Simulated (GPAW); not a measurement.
**Si2W: what the settings do to the optical spectrum**

How far do the settings move the optical read-outs of Si2W?

Main program and level: GPAW 26.7.0; DFT, PBE, plane-wave PAW (GPAW data sets), scalar-relativistic, RPA, optical limit.

## 1. Starting point

It takes space group I4/mmm (No. 139, tetragonal). Conventional cell: a = 3.214 Å, b = 3.214 Å, c = 7.830 Å, α = 90.00°, β = 90.00°, γ = 90.00°. W has 10 Si at 2.62 Å nearest. Nearest to Si lie 5 Si at 2.59 to 2.63 Å and 5 W at 2.62 Å. Farther neighbours are not listed.

## 2. Ground state

The self-consistent density comes first; it also tells whether there is a gap, which decides the occupations and the need for a Drude term.

This step: DFT, PBE, plane-wave PAW (GPAW data sets), scalar-relativistic, ground state (GPAW 26.7.0).

Contents of gs.py:

```python
from ase import Atoms
from ase.dft.bandgap import bandgap
from gpaw import GPAW, PW, FermiDirac

atoms = Atoms(['W', 'Si', 'Si'],
              cell=[[-1.606900000000, 1.606900000000, 3.914950000000],
                    [1.606900000000, -1.606900000000, 3.914950000000],
                    [1.606900000000, 1.606900000000, -3.914950000000]],
              scaled_positions=[[0.000000000000, 0.000000000000, 0.000000000000],
                                [0.665300000000, 0.665300000000, 0.000000000000],
                                [0.334700000000, 0.334700000000, 0.000000000000]],
              pbc=[True, True, True])
atoms.calc = GPAW(mode=PW(400), xc='PBE', kpts={'size': (10, 10, 10), 'gamma': True},
                  occupations=FermiDirac(0.05), maxiter=150, txt='gs.txt')
print('energy (eV)', atoms.get_potential_energy())
print('Fermi level (eV)', atoms.calc.get_fermi_level())
print('valence electrons', atoms.calc.get_number_of_electrons())
print('gap (eV)', bandgap(atoms.calc, output=None)[0])
print('direct gap (eV)', bandgap(atoms.calc, direct=True, output=None)[0])
atoms.calc.write('gs.gpw')
```

On the command line:

```console
> OMP_NUM_THREADS=1 python gs.py
```

Numbers of over 12 decimals in the logs are rounded to 6 here.

The program printed:

```text
__  _  _
 | _ |_)|_||  |
 |__||  | ||/\| - 26.7.0

Versions:
  Python: 3.12.14
  ASE:    3.29.0
  Numpy:  2.5.5
  Scipy:  1.18.1
  Libxc:  7.0.0

Input parameters:
  mode=PW(ecut=400.0),
  kpts=MonkhorstPack(size=(10, 10, 10), gamma=True),
  maxiter=150,
  occupations=Occupations(name='fermi-dirac', width=0.05, fixmagmom=False),
  xc=XC(name='PBE')

Diagonalizing LCAO Hamiltonian
Converting LCAO to pw mode

       Si

[...]
|          0 |       -60.941 |     2.000 |
|        ... |               |           |
|          2 |       -25.449 |     2.000 |
|          3 |       -25.449 |     2.000 |
[...]
|         16 |        18.390 |     0.000 |
|         17 |        21.410 |     0.000 |

No gap
No difference between direct/indirect transitions

--- standard output ---
energy (eV) -23.350270
Fermi level (eV) 12.698524
valence electrons 22.0
gap (eV) 0.0
direct gap (eV) 0.0
[key lines of the parts left out:]
Converged in 8 steps
Free energy:     -23.351970
dipole moment: (-12.932451, -12.932451, 2.438259)  # |e|*Ang
```

The job ended after 39 s (1 thread of Arm Neoverse V1, shared host; peak memory 0.17 GiB).

Numbers from this step:

| Quantity | Value |
| --- | --- |
| energy | -23.35 eV |
| Fermi energy | 12.70 eV |
| electrons | 22 |

There are states at the Fermi level within the smearing, so the occupations stay smeared and the carriers get a Drude term.

## 3. Bands for the response

The response needs many more empty bands than the density does.

This step: DFT, PBE, plane-wave PAW (GPAW data sets), scalar-relativistic, bands at fixed density (GPAW 26.7.0).

Contents of nscf.py:

```python
from ase.dft.bandgap import bandgap
from gpaw import GPAW, FermiDirac

calc = GPAW('gs.gpw').fixed_density(kpts={'size': (24, 24, 24), 'gamma': True}, nbands=39, convergence={'bands': 33},
                                    occupations=FermiDirac(0.05), txt='nscf.txt')
print('gap (eV)', bandgap(calc, output=None)[0])
print('direct gap (eV)', bandgap(calc, direct=True, output=None)[0])
print('top band over the Fermi level (eV)', min(calc.get_eigenvalues(kpt=k)[32] for k in range(len(calc.get_ibz_k_points()))) - calc.get_fermi_level())
calc.write('full.gpw', mode='all')
```

On the command line:

```console
> OMP_NUM_THREADS=1 python nscf.py
```

The program printed:

```text
Diagonalizing LCAO Hamiltonian
Converting LCAO to pw mode
convergence criteria:
- Maximum integral of absolute [eigenst]ate change: 4e-08 eV^2 / valence electron
maximum number of iterations: 150

SCF iterations
|iter     |      energy | eigst |  dens |
|iter:   1||             | +2.93 |       |
|iter:   2||             | +1.31 |       |
|iter:   3||             | +0.38 |       |
[...]
|iter:  12||             | -6.49 |       |
|iter:  13||             | -7.19 |       |
|iter:  14||             | -7.77c|       |
SCF steps: 14
  __  _  _
 | _ |_)|_||  |
 |__||  | ||/\| - 26.7.0

Versions:
  Python: 3.12.14
  ASE:    3.29.0
  Numpy:  2.5.5
  Scipy:  1.18.1
  Libxc:  7.0.0

Input parameters:
  mode=PW(ecut=400.0),
  convergence={'bands': 33},
  gpts=array([21, 21, 21]),
  kpts=MonkhorstPack(size=(24, 24, 24), gamma=True),
  maxiter=150,
  nbands=39,
  occupations=Occupations(name='fermi-dirac', width=0.05, fixmagmom=False),
  parallel={},
  xc=XC(name='PBE')

--- standard output ---
gap (eV) 0.0
direct gap (eV) 0.0
top band over the Fermi level (eV) 24.751231
```

Elapsed: 20 min, on 1 thread; peak memory 0.84 GiB.

## 4. Dielectric function, RPA

Local fields let the induced charge screen the field inside the cell, which as a rule lowers ε, most along directions where the density is uneven.

This step: DFT, PBE, plane-wave PAW (GPAW data sets), scalar-relativistic, RPA, optical limit (GPAW 26.7.0).

Contents of df.py:

```python
from gpaw.response.df import DielectricFunction

df = DielectricFunction('full.gpw', frequencies={'type': 'nonlinear', 'domega0': 0.03, 'omega2': 8},
                        ecut=30,
                        eta=0.1,
                        nbands=33,
                        rate=0.05,
                        txt='df.txt')
for direction in ['x', 'z']:
    df.get_dielectric_function(xc='RPA', direction=direction, filename=f'df_{direction}.csv')
```

On the command line:

```console
> OMP_NUM_THREADS=1 python df.py
```

The program printed:

```text
Using integrator: PointIntegrator
NonLinearFrequencyDescriptor(from 0.000 to 105.287 eV, 545 points)
Nonperiodic BCs:  [False False False]
Using integrator: PointIntegrator
NonLinearFrequencyDescriptor(from 0.000 to 105.287 eV, 545 points)
Nonperiodic BCs:  [False False False]
Using integrator: PointIntegrator

Calculating chi0 body with:
    Ground state adapter containing:
    Number of spins: 1
    Number of kpoints: 13824
    Number of irreducible kpoints: 1063
    Number of completely occupied states: 10
    Number of partially occupied states: 12

[...]
Integral kind: spectral function wings

Calculating drude chi0 with:
    Number of frequency points:545
    Plasma frequency decay rate: 0.05 eV

    Ground state adapter containing:
    Number of spins: 1
    Number of kpoints: 13824
    Number of irreducible kpoints: 1063
    Number of completely occupied states: 10
    Number of partially occupied states: 12

Symmetries of q_c:
    Direct symmetries (Uq -> q): 16
    Indirect symmetries (TUq -> q): 0
In total 16 allowed symmetries.

1063 groups of equivalent kpoints. 92.310475% reduction.

Integral kind: intraband
Plasma frequency:
[[2.78+0.j 0.  -0.j 0.  +0.j]
 [0.  -0.j 2.78+0.j 0.  -0.j]
 [0.  +0.j 0.  -0.j 2.85-0.j]]
```

Wall time 3.1 min (1 thread); peak memory 0.32 GiB.

This step gave:

| Property | Result |
| --- | --- |
| main peak of the optical conductivity above 1 eV, first axis | 5.100 eV |

Im ε against photon energy; read off at these points:

| photon energy (eV) | E ∥ x | E ∥ z |
| --- | --- | --- |
| 0.50 | 8.13 | 6.81 |
| 1.00 | 3.52 | 2.50 |
| 1.50 | 5.56 | 7.68 |
| 2.00 | 5.72 | 13.1 |
| 2.50 | 13.7 | 33.3 |
| 2.74 | 15.5 | 36.2 |
| 3.00 | 15.2 | 32.5 |
| 3.50 | 15.7 | 21.6 |
| 4.00 | 25.0 | 19.0 |
| 4.50 | 24.3 | 20.0 |
| 5.00 | 27.6 | 20.4 |
| 5.08 | 28.2 | 19.6 |
| 5.50 | 24.0 | 16.9 |
| 6.00 | 20.4 | 16.7 |
| 6.50 | 17.3 | 16.6 |
| 7.00 | 13.0 | 16.5 |
| 7.50 | 7.68 | 10.2 |
| 8.00 | 6.27 | 7.04 |
| 8.50 | 4.67 | 5.06 |
| 9.00 | 3.79 | 3.83 |
| 9.50 | 3.54 | 2.86 |
| 10.00 | 2.76 | 2.26 |
| 10.50 | 2.02 | 1.58 |
| 11.00 | 1.76 | 1.42 |
| 11.50 | 1.37 | 1.01 |
| 12.00 | 1.29 | 0.901 |
| 12.50 | 1.04 | 0.745 |
| 13.00 | 0.988 | 0.700 |
| 13.50 | 0.861 | 0.572 |
| 14.00 | 0.712 | 0.443 |
| 14.50 | 0.578 | 0.360 |

The Im ε (E ∥ x) has its highest peak at 5.08 eV.

## 5. Broadening, 0.5 eV

The broadening is typed; it stands in for lifetimes and for the finite mesh, and it sets peak heights.

Contents of df.py:

```python
from gpaw.response.df import DielectricFunction

df = DielectricFunction('full.gpw', frequencies={'type': 'nonlinear', 'domega0': 0.03, 'omega2': 8},
                        ecut=30,
                        eta=0.5,
                        nbands=33,
                        rate=0.05,
                        txt='df.txt')
for direction in ['x']:
    df.get_dielectric_function(xc='RPA', direction=direction, filename=f'df_{direction}.csv')
```

On the command line:

```console
> OMP_NUM_THREADS=1 python df.py
```

The program printed:

```text
Using integrator: PointIntegrator
NonLinearFrequencyDescriptor(from 0.000 to 105.287 eV, 545 points)
Nonperiodic BCs:  [False False False]
Using integrator: PointIntegrator
NonLinearFrequencyDescriptor(from 0.000 to 105.287 eV, 545 points)
Nonperiodic BCs:  [False False False]
Using integrator: PointIntegrator

Calculating chi0 body with:
    Ground state adapter containing:
    Number of spins: 1
    Number of kpoints: 13824
    Number of irreducible kpoints: 1063
    Number of completely occupied states: 10
    Number of partially occupied states: 12

[...]
Integral kind: spectral function wings

Calculating drude chi0 with:
    Number of frequency points:545
    Plasma frequency decay rate: 0.05 eV

    Ground state adapter containing:
    Number of spins: 1
    Number of kpoints: 13824
    Number of irreducible kpoints: 1063
    Number of completely occupied states: 10
    Number of partially occupied states: 12

Symmetries of q_c:
    Direct symmetries (Uq -> q): 16
    Indirect symmetries (TUq -> q): 0
In total 16 allowed symmetries.

1063 groups of equivalent kpoints. 92.310475% reduction.

Integral kind: intraband
Plasma frequency:
[[2.78+0.j 0.  -0.j 0.  +0.j]
 [0.  -0.j 2.78+0.j 0.  -0.j]
 [0.  +0.j 0.  -0.j 2.85-0.j]]
```

Wall time 3.2 min (1 thread); peak memory 0.32 GiB.

Read-outs, printed or worked out from the files:

| Quantity | Value |
| --- | --- |
| main peak of the optical conductivity above 1 eV, first axis | 5.418 eV |

The runs together. Table of Im ε by photon energy; read off at these points:

| photon energy (eV) | base run | broadening, 0.5 eV |
| --- | --- | --- |
| 0.50 | 8.13 | 7.87 |
| 1.00 | 3.52 | 3.99 |
| 1.50 | 5.56 | 5.30 |
| 2.00 | 5.72 | 7.46 |
| 2.50 | 13.7 | 11.1 |
| 3.00 | 15.2 | 13.6 |
| 3.50 | 15.7 | 15.9 |
| 4.00 | 25.0 | 19.4 |
| 4.50 | 24.3 | 21.1 |
| 5.00 | 27.6 | 21.9 |
| 5.08 | 28.2 | 21.9 |
| 5.50 | 24.0 | 20.7 |
| 6.00 | 20.4 | 18.3 |
| 6.50 | 17.3 | 15.5 |
| 7.00 | 13.0 | 12.1 |
| 7.50 | 7.68 | 8.91 |
| 8.00 | 6.27 | 6.87 |
| 8.50 | 4.67 | 5.44 |
| 9.00 | 3.79 | 4.44 |
| 9.50 | 3.54 | 3.78 |
| 10.00 | 2.76 | 3.11 |
| 10.50 | 2.02 | 2.50 |
| 11.00 | 1.76 | 2.08 |
| 11.50 | 1.37 | 1.75 |
| 12.00 | 1.29 | 1.51 |
| 12.50 | 1.04 | 1.31 |
| 13.00 | 0.988 | 1.16 |
| 13.50 | 0.861 | 1.01 |
| 14.00 | 0.712 | 0.859 |
| 14.50 | 0.578 | 0.723 |

The conductivity's main peak above 1 eV goes from 5.10 to 5.42 eV, at about the same cost with the bands' step included (this step alone took 3.2 min, against 3.1 min). The two runs hold different numbers of directions, so their times don't compare closely.

## 6. Fewer bands

Against step 4, at the same geometry, the band count changes.

How many empty bands does the window need?

df.py, as its differences from that of step 5:

```diff
@@ -4,4 +4,4 @@
                         ecut=30,
-                        eta=0.5,
-                        nbands=33,
+                        eta=0.1,
+                        nbands=18,
                         rate=0.05,
```

On the command line:

```console
> OMP_NUM_THREADS=1 python df.py
```

The program printed:

```text
Using integrator: PointIntegrator
NonLinearFrequencyDescriptor(from 0.000 to 84.484 eV, 525 points)
Nonperiodic BCs:  [False False False]
Using integrator: PointIntegrator
NonLinearFrequencyDescriptor(from 0.000 to 84.484 eV, 525 points)
Nonperiodic BCs:  [False False False]
Using integrator: PointIntegrator

Calculating chi0 body with:
    Ground state adapter containing:
    Number of spins: 1
    Number of kpoints: 13824
    Number of irreducible kpoints: 1063
    Number of completely occupied states: 10
    Number of partially occupied states: 12

[...]
Integral kind: spectral function wings

Calculating drude chi0 with:
    Number of frequency points:525
    Plasma frequency decay rate: 0.05 eV

    Ground state adapter containing:
    Number of spins: 1
    Number of kpoints: 13824
    Number of irreducible kpoints: 1063
    Number of completely occupied states: 10
    Number of partially occupied states: 12

Symmetries of q_c:
    Direct symmetries (Uq -> q): 16
    Indirect symmetries (TUq -> q): 0
In total 16 allowed symmetries.

1063 groups of equivalent kpoints. 92.310475% reduction.

Integral kind: intraband
Plasma frequency:
[[2.78+0.j 0.  -0.j 0.  +0.j]
 [0.  -0.j 2.78+0.j 0.  -0.j]
 [0.  +0.j 0.  -0.j 2.85-0.j]]
```

Run time: 92 s. Hardware: 1 thread; peak memory 0.32 GiB.

Read-outs, printed or worked out from the files:

* main peak of the optical conductivity above 1 eV, first axis: 5.102 eV

The runs together. Im ε against photon energy; read off at these points:

| photon energy (eV) | base run | fewer bands |
| --- | --- | --- |
| 0.50 | 8.13 | 8.12 |
| 1.00 | 3.52 | 3.51 |
| 1.50 | 5.56 | 5.56 |
| 2.00 | 5.72 | 5.70 |
| 2.50 | 13.7 | 13.5 |
| 3.00 | 15.2 | 15.0 |
| 3.50 | 15.7 | 15.6 |
| 4.00 | 25.0 | 24.9 |
| 4.50 | 24.3 | 24.3 |
| 5.00 | 27.6 | 27.6 |
| 5.08 | 28.2 | 28.2 |
| 5.50 | 24.0 | 24.1 |
| 6.00 | 20.4 | 20.5 |
| 6.50 | 17.3 | 17.5 |
| 7.00 | 13.0 | 13.2 |
| 7.50 | 7.68 | 7.75 |
| 8.00 | 6.27 | 6.32 |
| 8.50 | 4.67 | 4.69 |
| 9.00 | 3.79 | 3.73 |
| 9.50 | 3.54 | 3.35 |
| 10.00 | 2.76 | 2.46 |
| 10.50 | 2.02 | 1.72 |
| 11.00 | 1.76 | 1.37 |
| 11.50 | 1.37 | 0.894 |
| 12.00 | 1.29 | - |
| 12.50 | 1.04 | - |
| 13.00 | 0.988 | - |
| 13.50 | 0.861 | - |
| 14.00 | 0.712 | - |
| 14.50 | 0.578 | - |

The conductivity's main peak above 1 eV stays at 5.10 eV, at about the same cost with the bands' step included (this step alone took 92 s, against 3.1 min). The two runs hold different numbers of directions, so their times don't compare closely.

## 7. Runs side by side

Times include the step that made the bands; memory is that of the last step alone.

Times are for 1 thread of Arm Neoverse V1, shared host. The runs compared:

| no. | run | main peak of the optical conductivity above 1 eV, first axis (eV) | time | memory (GiB) |
| --- | --- | --- | --- | --- |
| 1 | dielectric function, RPA | 5.100 | 23 min | 0.32 |
| 2 | broadening, 0.5 eV | 5.418 | 23 min | 0.32 |
| 3 | fewer bands | 5.102 | 22 min | 0.32 |

## 8. Results

- main peak of the optical conductivity above 1 eV, first axis: 5.10 eV

What this shows: The conductivity's main peak above 1 eV moves most in “broadening, 0.5 eV” (+6 %). It changes by under 1 % in “fewer bands”. The carriers' damping of 0.05 eV is typed, not computed; it shapes the response at the lowest energies. Spin-orbit coupling is left out although heavy atoms are present. The sum runs over mesh points, so small or evenly spaced maxima can still be ripples of the mesh. In this version of GPAW the matrix elements of the optical limit are incomplete, which can lower ε − 1 by up to a tenth where first-row anions or d states rule, and shift it by more in d metals. GPAW's carrier term has the form −ωp²/(ω + i·rate)², which damps like twice the rate and fails at low energy, so the curves leave the lowest energies out.

[Machine, clock and banner lines and Python warnings are left out of the logs.]

[Logs are printed without paths, hosts, clocks, repeated set-up lines and the standing remarks that a program may print on its own settings, such as how far it seeks lower states.]

[Hosts, paths, dates, database ids (printed as entryN), source tags and the programs' standing remarks are cut or masked in the printed files.]
